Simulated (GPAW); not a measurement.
# Optical spectrum of SiC (Moissanite 3C), level by level

Settings are changed, step by step, from a base run on SiC (Moissanite 3C).

Main program and level: GPAW 26.7.0; DFT, revPBE, plane-wave PAW (GPAW data sets), scalar-relativistic, RPA, optical limit.

## (1) Set-up

The structure is cubic, space group F-43m (No. 216). Conventional cell: a = 4.358 Å, b = 4.358 Å, c = 4.358 Å, α = 90.00°, β = 90.00°, γ = 90.00°. Si has 4 C at 1.89 Å nearest. Nearest to C lie 4 Si at 1.89 Å. Farther neighbours are not listed.

Coordinates:

```xyz
2
Lattice="0.0000 2.1790 2.1790 2.1790 0.0000 2.1790 2.1790 2.1790 0.0000" Properties=species:S:1:pos:R:3 pbc="T T T"
Si    0.0000    0.0000    0.0000
C     3.2685    3.2685    3.2685
```

## (2) Bands for the response

At the fixed density, many empty bands are solved on the mesh of the response, since the spectrum sums over them.

This step: DFT, revPBE, plane-wave PAW (GPAW data sets), scalar-relativistic, bands at fixed density (GPAW 26.7.0).

nscf.py reads:

```python
from ase.dft.bandgap import bandgap
from gpaw import GPAW, FermiDirac

calc = GPAW('gs.gpw').fixed_density(kpts={'size': (16, 16, 16), 'gamma': True}, nbands=22, convergence={'bands': 16},
                                    occupations=FermiDirac(0.001), txt='nscf.txt')
print('gap (eV)', bandgap(calc, output=None)[0])
print('direct gap (eV)', bandgap(calc, direct=True, output=None)[0])
calc.write('full.gpw', mode='all')
```

Command:

```console
$ OMP_NUM_THREADS=1 python nscf.py
```

Numbers of over 12 decimals in the logs are rounded to 6 here.

What it wrote:

```text
Diagonalizing LCAO Hamiltonian
Converting LCAO to pw mode
convergence criteria:
- Maximum integral of absolute [eigenst]ate change: 4e-08 eV^2 / valence electron
maximum number of iterations: 150

SCF iterations
|iter     |      energy | eigst |  dens |
|iter:   1||             | +2.90 |       |
|iter:   2||             | +1.13 |       |
|iter:   3||             | -1.28 |       |
|iter:   4||             | -3.04 |       |
|iter:   5||             | -5.05 |       |
|iter:   6||             | -6.57 |       |
|iter:   7||             | -7.75c|       |
SCF steps: 7
  __  _  _
 | _ |_)|_||  |
 |__||  | ||/\| - 26.7.0

Versions:
  Python: 3.12.14
  ASE:    3.29.0
  Numpy:  2.5.5
  Scipy:  1.18.1
  Libxc:  7.0.0

Input parameters:
  mode=PW(ecut=500.0),
  convergence={'bands': 16},
  gpts=array([16, 16, 16]),
  kpts=MonkhorstPack(size=(16, 16, 16), gamma=True),
  maxiter=150,
  nbands=22,
  occupations=Occupations(name='fermi-dirac', width=0.001, fixmagmom=False),
  parallel={},
  xc=XC(name='revPBE')

--- standard output ---
gap (eV) 1.353565
direct gap (eV) 4.548912
```

It took 17 s on 1 thread of Arm Neoverse V2, shared host; peak memory 0.17 GiB.

Read-outs, printed or worked out from the files:

| Quantity | Value |
| --- | --- |
| gap on the k-mesh | 1.354 eV |
| direct gap on the mesh | 4.549 eV |

## (3) Dielectric function, RPA

Local fields let the induced charge screen the field inside the cell, which as a rule lowers ε, most along directions where the density is uneven.

This step: DFT, revPBE, plane-wave PAW (GPAW data sets), scalar-relativistic, RPA, optical limit (GPAW 26.7.0).

df.py reads:

```python
from gpaw.response.df import DielectricFunction

df = DielectricFunction('full.gpw', frequencies={'type': 'nonlinear', 'domega0': 0.03, 'omega2': 8},
                        ecut=80,
                        eta=0.15,
                        nbands=16,
                        txt='df.txt')
for direction in ['x']:
    df.get_dielectric_function(xc='RPA', direction=direction, filename=f'df_{direction}.csv')
```

Command:

```console
$ OMP_NUM_THREADS=1 python df.py
```

What it wrote:

```text
Using integrator: PointIntegrator
NonLinearFrequencyDescriptor(from 0.000 to 49.845 eV, 465 points)
Nonperiodic BCs:  [False False False]
Using integrator: PointIntegrator
NonLinearFrequencyDescriptor(from 0.000 to 49.845 eV, 465 points)
Nonperiodic BCs:  [False False False]

Calculating chi0 body with:
    Ground state adapter containing:
    Number of spins: 1
    Number of kpoints: 4096
    Number of irreducible kpoints: 145
    Number of completely occupied states: 4
    Number of partially occupied states: 4

    Linear response parametrization:
    q_c: [0.0, 0.0, 0.0]
[...]
Calculating chi0 optical extensions with:
    Ground state adapter containing:
    Number of spins: 1
    Number of kpoints: 4096
    Number of irreducible kpoints: 145
    Number of completely occupied states: 4
    Number of partially occupied states: 4

    Linear response parametrization:
    Number of frequency points: 465
    Planewave cutoff: 80.0
    Number of bands: 16
    Number of planewaves: 27
    Broadening (eta): 0.15
Integrating chi0 head and wings.

Symmetries of q_c:
    Direct symmetries (Uq -> q): 24
    Indirect symmetries (TUq -> q): 24
In total 48 allowed symmetries.

145 groups of equivalent kpoints. 96.4599609375% reduction.

Integral kind: spectral function wings
```

Elapsed: 3.5 s, on 1 thread; peak memory 0.21 GiB.

Read-outs, printed or worked out from the files:

| Property | Result |
| --- | --- |
| electronic dielectric constant ε∞, mean over x, y and z (by symmetry where fewer were run) | 6.599 |
| main peak of Im epsilon, first axis | 6.922 eV |
| centre of weight of the strongest loss peak in the window | 22.82 eV |

The Im ε, E ∥ x has structure finer than the step of the table below, so its rows give means over 1 eV, whole bins alone (the curve runs from 0 to 29.9 eV). Peaks (eV: height): 6.9: 19.7, 8.3: 13.0.

Values under the direct gap are tails of Lorentzian lines. The Im ε, E ∥ x by photon energy; means over each step:

```csv
photon energy (eV),"Im ε, E ∥ x"
1,0.0324
2,0.0753
3,0.153
4,0.432
5,2.95
6,8.71
7,15.8
8,10.9
9,8.94
10,6.46
11,3.56
12,3.22
13,2.10
14,1.73
15,1.37
16,1.10
17,0.712
18,0.586
19,0.443
20,0.340
21,0.262
22,0.252
23,0.264
24,0.260
25,0.210
26,0.153
27,0.113
28,0.117
29,0.138
```

## (4) Long-range kernel, α = 0.35 with scissors of 0.5 eV

A model kernel that shifts strength to the edge, as excitons do.

This step: DFT, revPBE, plane-wave PAW (GPAW data sets), scalar-relativistic, linear-response TDDFT with the long-range kernel, α = 0.35, optical limit (GPAW 26.7.0).

Edit df.py of step 3 so:

```diff
@@ -6,4 +6,5 @@
                         nbands=16,
+                        eshift=0.5,
                         txt='df.txt')
 for direction in ['x']:
-    df.get_dielectric_function(xc='RPA', direction=direction, filename=f'df_{direction}.csv')
+    df.get_dielectric_function(xc='LR0.35', direction=direction, filename=f'df_{direction}.csv')
```

Command:

```console
$ OMP_NUM_THREADS=1 python df.py
```

What it wrote:

```text
Using integrator: PointIntegrator
NonLinearFrequencyDescriptor(from 0.000 to 49.845 eV, 465 points)
Nonperiodic BCs:  [False False False]
Using integrator: PointIntegrator
NonLinearFrequencyDescriptor(from 0.000 to 49.845 eV, 465 points)
Nonperiodic BCs:  [False False False]

Calculating chi0 body with:
    Ground state adapter containing:
    Number of spins: 1
    Number of kpoints: 4096
    Number of irreducible kpoints: 145
    Number of completely occupied states: 4
    Number of partially occupied states: 4

    Linear response parametrization:
    q_c: [0.0, 0.0, 0.0]
[...]
Calculating chi0 optical extensions with:
    Ground state adapter containing:
    Number of spins: 1
    Number of kpoints: 4096
    Number of irreducible kpoints: 145
    Number of completely occupied states: 4
    Number of partially occupied states: 4

    Linear response parametrization:
    Number of frequency points: 465
    Planewave cutoff: 80.0
    Number of bands: 16
    Number of planewaves: 27
    Broadening (eta): 0.15
Integrating chi0 head and wings.

Symmetries of q_c:
    Direct symmetries (Uq -> q): 24
    Indirect symmetries (TUq -> q): 24
In total 48 allowed symmetries.

145 groups of equivalent kpoints. 96.4599609375% reduction.

Integral kind: spectral function wings
```

Elapsed: 3.5 s, on 1 thread; peak memory 0.21 GiB.

Numbers from this step:

* electronic dielectric constant ε∞, mean over x, y and z (by symmetry where fewer were run): 7.181
* main peak of Im epsilon, first axis: 6.961 eV
* centre of weight of the strongest loss peak in the window: 23.27 eV

The Im ε has structure finer than the step of the table below, so its rows give means over 1 eV, whole bins alone (the curve runs from 0 to 29.9 eV). Peaks (eV: height): base run 6.9: 19.7, 8.3: 13.0; long-range kernel, α = 0.35 with scissors of 0.5 eV 7.0: 25.2.

The runs together. The Im ε by photon energy; means over each step:

```csv
photon energy (eV),base run,"long-range kernel, α = 0.35 with scissors of 0.5 eV"
1,0.0324,0.0362
2,0.0753,0.0834
3,0.153,0.165
4,0.432,0.373
5,2.95,2.40
6,8.71,11.5
7,15.8,21.0
8,10.9,10.1
9,8.94,8.97
10,6.46,6.00
11,3.56,3.78
12,3.22,2.86
13,2.10,2.05
14,1.73,1.63
15,1.37,1.35
16,1.10,1.07
17,0.712,0.783
18,0.586,0.577
19,0.443,0.488
20,0.340,0.349
21,0.262,0.276
22,0.252,0.224
23,0.264,0.262
24,0.260,0.245
25,0.210,0.236
26,0.153,0.166
27,0.113,0.121
28,0.117,0.111
29,0.138,0.120
```

ε∞ goes from 6.60 to 7.18, the main peak goes from 6.92 to 6.96 eV and the centre of weight of the strongest loss peak goes from 22.8 to 23.3 eV, at about the same cost with the bands' step included (this step alone took 3.5 s, against 3.5 s). Kernel and scissors change together here, so their effects are mixed.

## (5) Tetrahedron sum

Tetrahedron integration interpolates energies linearly between mesh points.

This step: DFT, revPBE, plane-wave PAW (GPAW data sets), scalar-relativistic, RPA, optical limit (GPAW 26.7.0).

df.py reads:

```python
from gpaw.response.df import DielectricFunction

df = DielectricFunction('full.gpw', frequencies={'type': 'nonlinear', 'domega0': 0.03, 'omega2': 8},
                        ecut=80,
                        eta=0.15,
                        nbands=16,
                        integrationmode='tetrahedron integration',
                        txt='df.txt')
for direction in ['x']:
    df.get_dielectric_function(xc='RPA', direction=direction, filename=f'df_{direction}.csv')
```

Command:

```console
$ OMP_NUM_THREADS=1 python df.py
```

What it wrote:

```text
Using integrator: TetrahedronIntegrator
NonLinearFrequencyDescriptor(from 0.000 to 49.845 eV, 465 points)
Nonperiodic BCs:  [False False False]
Using integrator: TetrahedronIntegrator
NonLinearFrequencyDescriptor(from 0.000 to 49.845 eV, 465 points)
Nonperiodic BCs:  [False False False]

Calculating chi0 body with:
    Ground state adapter containing:
    Number of spins: 1
    Number of kpoints: 4096
    Number of irreducible kpoints: 145
    Number of completely occupied states: 4
    Number of partially occupied states: 4

    Linear response parametrization:
[...]
Calculating chi0 optical extensions with:
    Ground state adapter containing:
    Number of spins: 1
    Number of kpoints: 4096
    Number of irreducible kpoints: 145
    Number of completely occupied states: 4
    Number of partially occupied states: 4

    Linear response parametrization:
    Number of frequency points: 465
    Planewave cutoff: 80.0
    Number of bands: 16
    Number of planewaves: 27
    Broadening (eta): 0.15
Integrating chi0 head and wings.

Symmetries of q_c:
    Direct symmetries (Uq -> q): 24
    Indirect symmetries (TUq -> q): 24
In total 48 allowed symmetries.

145 groups of equivalent kpoints. 96.4599609375% reduction.
```

Wall time 5.9 s (1 thread); peak memory 0.22 GiB.

Read-outs, printed or worked out from the files:

```
electronic dielectric constant ε∞, mean over x, y and z (by symmetry where fewer were run) : 6.546
main peak of Im epsilon, first axis                                                        : 6.912 eV
centre of weight of the strongest loss peak in the window                                  : 22.97 eV
```

The tetrahedron sum gives smoother curves; where it departs from the point sum, at least one of the two isn't converged on this mesh.

The Im ε has structure finer than the step of the table below, so its rows give means over 1 eV, whole bins alone (the curve runs from 0 to 29.9 eV). Peaks (eV: height): base run 6.9: 19.7, 8.3: 13.0; tetrahedron sum 6.9: 20.9, 8.3: 11.9.

The runs together. Table of Im ε by photon energy; means over each step:

```csv
photon energy (eV),base run,tetrahedron sum
1,0.0324,0.0312
2,0.0753,0.0720
3,0.153,0.143
4,0.432,0.353
5,2.95,2.49
6,8.71,8.18
7,15.8,16.5
8,10.9,10.1
9,8.94,9.55
10,6.46,6.45
11,3.56,4.09
12,3.22,3.01
13,2.10,2.27
14,1.73,1.72
15,1.37,1.42
16,1.10,1.09
17,0.712,0.736
18,0.586,0.581
19,0.443,0.464
20,0.340,0.339
21,0.262,0.266
22,0.252,0.250
23,0.264,0.266
24,0.260,0.268
25,0.210,0.209
26,0.153,0.152
27,0.113,0.118
28,0.117,0.117
29,0.138,0.137
```

ε∞ goes from 6.60 to 6.55, the main peak hardly moves (6.922 to 6.912 eV) and the centre of weight of the strongest loss peak goes from 22.8 to 23.0 eV, at about the same cost with the bands' step included (this step alone took 5.9 s, against 3.5 s).

## (6) Fewer bands

Against step 3, at the same geometry, the band count changes.

How many empty bands does the window need?

Edit df.py of step 5 so:

```diff
@@ -5,4 +5,3 @@
                         eta=0.15,
-                        nbands=16,
-                        integrationmode='tetrahedron integration',
+                        nbands=8,
                         txt='df.txt')
```

Command:

```console
$ OMP_NUM_THREADS=1 python df.py
```

What it wrote:

```text
Using integrator: PointIntegrator
NonLinearFrequencyDescriptor(from 0.000 to 29.679 eV, 391 points)
Nonperiodic BCs:  [False False False]
Using integrator: PointIntegrator
NonLinearFrequencyDescriptor(from 0.000 to 29.679 eV, 391 points)
Nonperiodic BCs:  [False False False]

Calculating chi0 body with:
    Ground state adapter containing:
    Number of spins: 1
    Number of kpoints: 4096
    Number of irreducible kpoints: 145
    Number of completely occupied states: 4
    Number of partially occupied states: 4

    Linear response parametrization:
    q_c: [0.0, 0.0, 0.0]
[...]
Calculating chi0 optical extensions with:
    Ground state adapter containing:
    Number of spins: 1
    Number of kpoints: 4096
    Number of irreducible kpoints: 145
    Number of completely occupied states: 4
    Number of partially occupied states: 4

    Linear response parametrization:
    Number of frequency points: 391
    Planewave cutoff: 80.0
    Number of bands: 8
    Number of planewaves: 27
    Broadening (eta): 0.15
Integrating chi0 head and wings.

Symmetries of q_c:
    Direct symmetries (Uq -> q): 24
    Indirect symmetries (TUq -> q): 24
In total 48 allowed symmetries.

145 groups of equivalent kpoints. 96.4599609375% reduction.

Integral kind: spectral function wings
```

Wall time 2.8 s (1 thread); peak memory 0.21 GiB.

Numbers from this step:

| Item | Value |
| --- | --- |
| electronic dielectric constant ε∞, mean over x, y and z (by symmetry where fewer were run) | 6.483 |
| main peak of Im epsilon, first axis | 6.925 eV |

The runs together. The Im ε by photon energy; read off at these points:

```csv
photon energy (eV),base run,fewer bands
0.0,0,0
1.0,0.0320,0.0320
2.0,0.0741,0.0739
3.0,0.148,0.148
4.0,0.363,0.361
5.0,2.67,2.65
6.0,8.53,8.48
7.0,19.3,19.3
8.0,9.78,9.78
8.3,12.9,12.9
9.0,9.19,9.31
10.0,6.29,6.57
11.0,3.37,3.70
12.0,3.54,3.53
13.0,2.04,1.80
14.0,1.76,-
15.0,1.36,-
16.0,1.15,-
17.0,0.688,-
18.0,0.572,-
19.0,0.450,-
20.0,0.352,-
21.0,0.257,-
22.0,0.234,-
23.0,0.258,-
24.0,0.257,-
25.0,0.195,-
26.0,0.166,-
27.0,0.110,-
28.0,0.119,-
29.0,0.139,-
```

ε∞ goes from 6.60 to 6.48 and the main peak stays at 6.92 eV, at about the same cost with the bands' step included (this step alone took 2.8 s, against 3.5 s).

## (7) Cost and result

Times include the step that made the bands; memory is that of the last step alone.

Times are for 1 thread of Arm Neoverse V2, shared host. The series side by side:

```csv
no.,run,"electronic dielectric constant ε∞, mean over x, y and z (by symmetry where fewer were run)","main peak of Im epsilon, first axis (eV)",time,memory (GiB)
1,"dielectric function, RPA",6.599,6.922,21 s,0.21
2,"long-range kernel, α = 0.35 with scissors of 0.5 eV",7.181,6.961,21 s,0.21
3,tetrahedron sum,6.546,6.912,23 s,0.22
4,fewer bands,6.483,6.925,20 s,0.21
```

## (8) Outcome

| Item | Value |
| --- | --- |
| electronic dielectric constant ε∞, mean over x, y and z (by symmetry where fewer were run) (RPA) | 6.60 |
| main peak of Im epsilon, first axis | 6.92 eV |
| centre of weight of the strongest loss peak in the window, first axis | 22.8 eV |

**Reading.** ε∞ moves most in “long-range kernel, α = 0.35 with scissors of 0.5 eV” (+9 %) and “fewer bands” (-2 %). It changes by under 1 % in “tetrahedron sum”. On the mesh the gap is 1.35 eV and the least direct gap 4.55 eV, so on this mesh the band edges lie at different points. Across the runs of step 7 the electronic dielectric constant ε∞, mean over x, y and z (by symmetry where fewer were run) runs from 6.48 (fewer bands) to 7.18 (long-range kernel, α = 0.35 with scissors of 0.5 eV). In the base spectrum excitons and phonon-assisted transitions are missing; revPBE gaps are as a rule too small, which pulls the onset down and ε∞ up. Long-range and bootstrap kernels model the attraction of electron and hole only roughly. The sum runs over mesh points, so small or evenly spaced maxima can still be ripples of the mesh. Besides steps told in other documents, this task had 2 runs with a known fault of program or setting; those not told in a step above aren't shown.

[Machine, clock and banner lines and Python warnings are left out of the logs.]

[Logs are printed without paths, hosts, clocks, repeated set-up lines and the standing remarks that a program may print on its own settings, such as how far it seeks lower states.]

[Hosts, paths, dates, database ids (printed as entryN), source tags and the programs' standing remarks are cut or masked in the printed files.]
